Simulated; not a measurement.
# MgTe (F-43m): phonons and vibrational spectra, part 2 of 3

Task: relax MgTe (F-43m), then find its harmonic phonons.

DFT PBE+D3(BJ), scalar-relativistic, plane waves, PAW; PAW set soft_1.

So far. Step 3 (Tight relaxation): The forces vanish by symmetry and the pressure is -0.009 GPa, within the tolerances set. The cell now holds 32.95 Å³/atom. The relaxed cell has a = 6.412 Å (conventional setting).

## (4) Linear response at the zone centre

The zone centre comes first: it holds the modes that light can see, as far as symmetry allows. The response to a homogeneous field gives the Born charges and the dielectric tensor, and its change with displacement the Raman tensors.

Contents of input.yaml:

```yaml
crystal:
  lattice:
    - [0.0, 3.205848727, 3.205848727]
    - [3.205848727, 0.0, 3.205848727]
    - [3.205848727, 3.205848727, 0.0]
  atoms:
    - { symbol: Mg, position: [0.0, 0.0, 0.0] }
    - { symbol: Te, position: [0.75, 0.75, 0.75] }
kpoints:
  mp_grid: { grid: [8, 8, 8] }
hamiltonian:
  xc: pbe
  dispersion: d3bj
  pseudopotentials: { kind: paw, paw: { folder: soft_1 } }
scf:
  occupations: { method: fixed }
output:
  eigenvalues: true
phonons:
  method: dfpt
  dielectric: true
  rigid_motions: translations
  raman: true
```

Command:

```
dft run input.yaml --threads 4 --pin off --max-ram 10240MiB --backend cpu --events-out ev --progress --plain --runs-dir out
```

Numbers of over 12 decimals in the logs are rounded to 6 here.

What it wrote:

```text
[...]
Crystal: 2 atoms, lattice volume = 65.896 Å³
Basis set: ecut = 420 eV, 1243 PW (Γ), exchange–correlation on 64×64×64 points (8 copies of the dense FFT grid, shifted against one another)
Bands: 17, of which v1, the nominal top of the filled ones, is band 13 counted from 1 (12 counted from 0)
Symmetry: 24 space group operations
k-points: 95 of 512 (irreducible under 4 space group operations, time reversal used)
[...]
SCF iter   1: F=—  HF=-8906.212108 eV  |F-HF|=—  |Δ(HF+E_count)|=         —  Δρ=2.77e-2  dr2=3.62e-1  ethr=3.10e-3  ⟨swp⟩=5.0  Hψ=7955  notcnv=0  defer=181
[...]
SCF iter   8: F=-8906.200168 eV  HF=-8906.200168 eV  |F-HF|=9.64e-11  |Δ(HF+E_count)|=   8.44e-9  Δρ=3.59e-7  dr2=9.76e-11  ethr=1.00e-12  ⟨swp⟩=10.7  Hψ=12897  notcnv=0
SCF 1 converged in 8 iterations: F = -8906.200168 eV  dr2 = 9.76e-11
[...]
DFPT response loops at Γ: preconditioner auto → none (the input reference at scf.mixing.eps_inf says where Resta's filter doesn't serve); β = 0.50; Broyden in place of MSR1
── the response to a field inside a basis, on 8×8×8 k-points: an SCF that follows is theirs, and a resumed run solves both again ──
Bands: 14, of which v1, the nominal top of the filled ones, is band 13 counted from 1 (12 counted from 0)
k-points: 60
[...]
Eigensolver: Dense (60 Hₖ)
SCF iter   1: F=—  HF=-8906.194339 eV  |F-HF|=—  |Δ(HF+E_count)|=         —  Δρ=7.71e-5  dr2=1.12e-6  ethr=1.00e-1
[...]
SCF iter   5: F=-8906.194343 eV  HF=-8906.194343 eV  |F-HF|=4.55e-11  |Δ(HF+E_count)|=  7.29e-10  Δρ=1.86e-7  dr2=1.23e-11  ethr=1.17e-12
SCF 1 converged in 5 iterations: F = -8906.194343 eV  dr2 = 1.23e-11
[...]
SCF converged after 8 iterations
Free energy (F): -8906.200168 eV
[...]
Internal energy: -8906.200168 eV  (E = F + TS)
E sigma→0 (E₀):  -8906.200168 eV
Fermi energy:    4.509808 eV
[...]
--- Band table (eV; the first three rows and the last of 95) ---
  k-point 0: bands = [... 9 lower, -5.7572, 4.5098, 4.5098, 4.5098, 7.0382, 10.0180, 10.0180, 10.0180]
  k-point 1: bands = [... 9 lower, -5.6788, 3.7203, 4.4371, 4.4371, 7.6857, 9.9683, 10.1907, 10.1907]
  k-point 2: bands = [... 9 lower, -5.4743, 2.4952, 4.2776, 4.2776, 8.0450, 10.3499, 10.3499, 10.7023]
  k-point 94: bands = [... 9 lower, -4.9167, 1.7709, 2.5767, 3.0195, 9.0944, 10.2556, 10.7667, 10.9406]
--- Phonons (Γ-DFPT): 2 representative perturbations + reference, on 95 of 512 k-points (Σ response iterations 6) ---
  k mesh reduced under 4 symmetry operations, with k and −k counted as one. Each operation leaves every solved perturbation unchanged. A smaller set is not considered because the run solves the response to a homogeneous field
  ASR residual: 6.437e-4 → 0.000e0 eV/Å²; symmetrization residual: 2.683e-6 eV/Å²
  pairwise dispersion correction: d3bj (s6 = 1.0, s8 = 0.7875, a1 = 0.4289, a2_bohr = 4.4407), with the weights of each atom's references fixed at the reference crystal's, and the forces and stress that the weights' published response gives there kept as a pressure on the atom's counted neighbours (hamiltonian.dispersion)
  ASR residual per site (eV/Å²): 1.71e-4 6.44e-4
  Γ frequencies (cm⁻¹): 0.00 0.00 0.00 245.07 245.07 245.07
  ε∞ (high-frequency dielectric tensor):
        5.517515    -0.000000    -0.000000
       -0.000000     5.517515     0.000000
       -0.000000     0.000000     5.517515
  ε⁰ (static dielectric tensor: ions relaxed, cell fixed):
        7.713388    -0.000000    -0.000000
       -0.000000     7.713388     0.000000
       -0.000000     0.000000     7.713388
  ε⁰ − ε∞ (ionic part):
        2.195872     0.000000    -0.000000
        0.000000     2.195872     0.000000
       -0.000000     0.000000     2.195872
  softest optical mode at Γ: 245.07 cm⁻¹; the repairs (sum rule, projections) moved no ω² at Γ by more than (1.44 cm⁻¹)²
  Born effective charges Z* (e; rows j = field, columns β = displacement):
    site 0:
         1.89889    0.00000   -0.00000
        -0.00000    1.89889    0.00000
        -0.00000    0.00000    1.89889
    site 1:
        -1.89889   -0.00000    0.00000
         0.00000   -1.89889   -0.00000
         0.00000   -0.00000   -1.89889
  Z* charge neutrality: 7.114e-4 e pre-enforcement
  solved inside a basis spanned on kpoints, on 8×8×8 k-points transformed towards the longest dipole: ε∞ is read to err by 1.5e-2, Z* by 1.7e-2 e (field_mesh: kpoints solves on kpoints); Z* is corrected for what the basis lacks
  Raman tensors (in the event stream and the table raman_tensors.tsv): an entry may err by 2.8e-2 Å², one of the second-order susceptibility by 5.5e-1 pm/V (basis, points and sum rule); their sum over the sites missed zero by 1.617e-4 Å² ahead of its enforcement
  optical modes at Γ without the LO–TO term, one row a degenerate level:
      ω (cm⁻¹)  modes    IR ((D/Å)²/amu)  static Raman (Å⁴/amu)  depolarisation
        245.07      3            12.2239                 7.4196           0.750
  optical modes at Γ + LO–TO along q̂ = [1.0000, 0.0000, 0.0000]:
      ω (cm⁻¹)  modes    IR ((D/Å)²/amu)  static Raman (Å⁴/amu)  depolarisation
        245.07      2             8.1492                 4.9464           0.750
        289.76      1             4.0746                21.0915           0.750
  optical modes at Γ + LO–TO along q̂ = [0.0000, 1.0000, 0.0000]:
      ω (cm⁻¹)  modes    IR ((D/Å)²/amu)  static Raman (Å⁴/amu)  depolarisation
        245.07      2             8.1492                 4.9464           0.750
        289.76      1             4.0746                21.0915           0.750
  optical modes at Γ + LO–TO along q̂ = [0.0000, 0.0000, 1.0000]:
      ω (cm⁻¹)  modes    IR ((D/Å)²/amu)  static Raman (Å⁴/amu)  depolarisation
        245.07      2             8.1492                 4.9464           0.750
        289.76      1             4.0746                21.0915           0.750
```

Wall time 75 s (4 threads of Arm Neoverse V2, shared host); peak memory 1 GiB.

Reading the cycles: dr2 is the Hartree energy of the density residual (eV), the measure of convergence; HF is the Harris–Foulkes estimate of the energy, which meets the free energy F at convergence.

This step gave:

| Item | Value |
| --- | --- |
| sum-rule residual before enforcement | 6.44e-4 eV/Å² |
| miss of the charge sum rule | 7.11e-4 e |
| estimated error of the dielectric tensor | 0.01545 |
| estimated error of the Born charges | 0.01716 e |
| point group | -43m |
| highest optical mode at the zone centre (no LO-TO term) | 245.1 cm⁻¹ |
| lowest optical zone-centre mode | 245.1 cm⁻¹ |
| mean high-frequency dielectric constant | 5.518 |
| largest Born charge (third of the trace) | 1.899 e |
| mean static dielectric constant | 7.713 |
| top of the zone-centre spectrum with the field | 289.8 cm⁻¹ |

Without the LO-TO term. Patterns of degenerate modes are one choice out of their space. Modes at Γ, with each element's share of the kinetic energy:

```csv
mode,frequency (cm⁻¹),symmetry,Mg %,Te %
1,0.0,acoustic,16,84
2,0.0,acoustic,16,84
3,0.0,acoustic,16,84
4,245.1,T2,84,16
5,245.1,T2,84,16
6,245.1,T2,84,16
```

Displacements in mode 4 (245.1 cm⁻¹), the largest set to 1:
```
Mg1  0.00  1.00  0.00
Te2  0.00 -0.19  0.00
```

Optical modes at the zone centre, without and with the macroscopic field of the longitudinal modes; each column is sorted by frequency, so a row need not hold one and the same mode. Modes with and without the field, by row:

```csv
rank among optical modes,no field (cm⁻¹),"q along (1, 0, 0) (cm⁻¹)"
1,245.1,245.1
2,245.1,245.1
3,245.1,289.8
```

Born charge (rows field, columns displacement) (e), principal values of the symmetric part by kind of site:

| atom | atoms with these values | low | middle | high | mean |
| --- | --- | --- | --- | --- | --- |
| Mg1 | 1 | 1.90 | 1.90 | 1.90 | 1.90 |
| Te2 | 1 | -1.90 | -1.90 | -1.90 | -1.90 |

In full for Mg1:

```
1.90 0.00 0.00
0.00 1.90 0.00
0.00 0.00 1.90
```

High-frequency dielectric tensor:

```
5.52 0.00 0.00
0.00 5.52 0.00
0.00 0.00 5.52
```

Static dielectric tensor (ions relaxed, fixed cell):

```
7.71 0.00 0.00
0.00 7.71 0.00
0.00 0.00 7.71
```

Transverse modes. Lines of the infrared spectrum (strongest = 100):

```csv
position (cm⁻¹),label,relative intensity
245,T2,100
```

Activity x (w_L - w)^4 (n + 1)/w, 532 nm, 300 K; modes without the macroscopic field alone. Lines of the Raman spectrum (strongest = 100):

```
position (cm⁻¹)  label  relative intensity
            245     T2                 100
```

Static second-order susceptibility (pm/V), twice the coefficient d of second-harmonic generation. Second order susceptibility, by row:

```
field along  xx  yy  zz      yz      xz      xy
          x   0   0   0  -30.04       0       0
          y   0   0   0       0  -30.04       0
          z   0   0   0       0       0  -30.04
```

Before it was imposed, the acoustic sum rule was missed by 6.4e-4 eV/Å² and the charge sum rule by 7.1e-4 e. Small misses are needed for a sound result but don't prove that mesh and cutoff are converged. The lowest optical mode is real, 245 cm⁻¹.

(Part 2 of 3 ends here.)

[Logs are printed without paths, hosts, clocks, repeated set-up lines and the standing remarks that a program may print on its own settings, such as how far it seeks lower states.]

[Hosts, paths, dates, database ids (printed as entryN), source tags and the programs' standing remarks are cut or masked in the printed files.]
